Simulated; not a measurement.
## Y (P6_3/mmc, 2 atoms in the cell): in-plane stress against strain, fitted and tested on a withheld row

System: Y (P6_3/mmc, 2 atoms in the cell), 2 Y in the cell. From the study “Y (P6_3/mmc, 2 atoms in the cell) under biaxial strain in the (0001) plane, that of a and b”.

Method: DFT PBEsol, scalar-relativistic, plane waves, PAW; PAW set soft_1. Settings shared by all rows: cutoff 420 eV, 15×15×8 k-mesh. The PAW files were made for PBE; the program adapts parts of them to the functional of the run, but their partial waves stay those of PBE, an approximation that was not tested in this session. Only the zone centre was solved, so an instability at another wavevector cannot show here.

Stress is positive in compression; energies are extrapolated to zero smearing, and E0 is that at rest; the edges not held and the atoms are relaxed in each cell; all runs use 15×15×8 k points and Methfessel-Paxton smearing of 0.2 eV.

Results; the value marked ? is withheld:

```
strain (%)  in-plane stress (GPa)
        -4                  3.543
        -3                      ?
        -2                  1.768
        -1                  0.893
         0                  0.006
         1                 -0.877
         2                 -1.747
         3                 -2.585
         4                 -3.376
```

**Question.** What in-plane stress should the row at strain = -3 % hold? Fit a suitable law to the other rows.

**Law.** Hooke's law makes the stress proportional to the strain at first, and higher-order elasticity bends the line, so a cubic is fitted; stress is positive in compression. In symbols, σ = c0 + c1 x + c2 x² + c3 x³, x in %, with in-plane stress in GPa.

**Fit.** Least squares on 8 rows gives c0 = -0.0014249, c1 = -0.8856, c2 = 0.0050719 and c3 = 0.001279.

```
strain (%)  computed      fit  computed − fit
        -4     3.543   3.5403          0.0027
        -2     1.768   1.7798         -0.0118
        -1     0.893   0.8880          0.0050
         0     0.006  -0.0014          0.0074
         1    -0.877  -0.8807          0.0037
         2    -1.747  -1.7421         -0.0049
         3    -2.585  -2.5780         -0.0070
         4    -3.376  -3.3808          0.0048
```

The slope at zero strain gives a biaxial modulus of −100 c1 = 88.6 GPa in the (0001) plane, that of a and b.

**Prediction.** At strain = -3 % the law predicts 2.6665 GPa. The computed value is 2.643 GPa, 0.0235 below the prediction (0.9 % of it). The row lies between fitted rows, so this is an interpolation. The miss is 3.6 times the rms residual of the fit, 0.0065.

Measured cost of this study's runs, whether or not they are used above (PBEsol, Y, 2 atoms, k-mesh 15×15×8, cutoff 420 eV), all on 4 threads of Intel Xeon at 2.50GHz (Skylake/Cascade Lake), shared host:

| run | runs | wall time |
| --- | --- | --- |
| cell relaxation | 10 | 19 to 26 s each |
| DFPT phonons | 9 | 57 to 74 s each |

[Logs are printed without paths, hosts, clocks, repeated set-up lines and the standing remarks that a program may print on its own settings, such as how far it seeks lower states.]

[Hosts, paths, dates, database ids (printed as entryN), source tags and the programs' standing remarks are cut or masked in the printed files.]
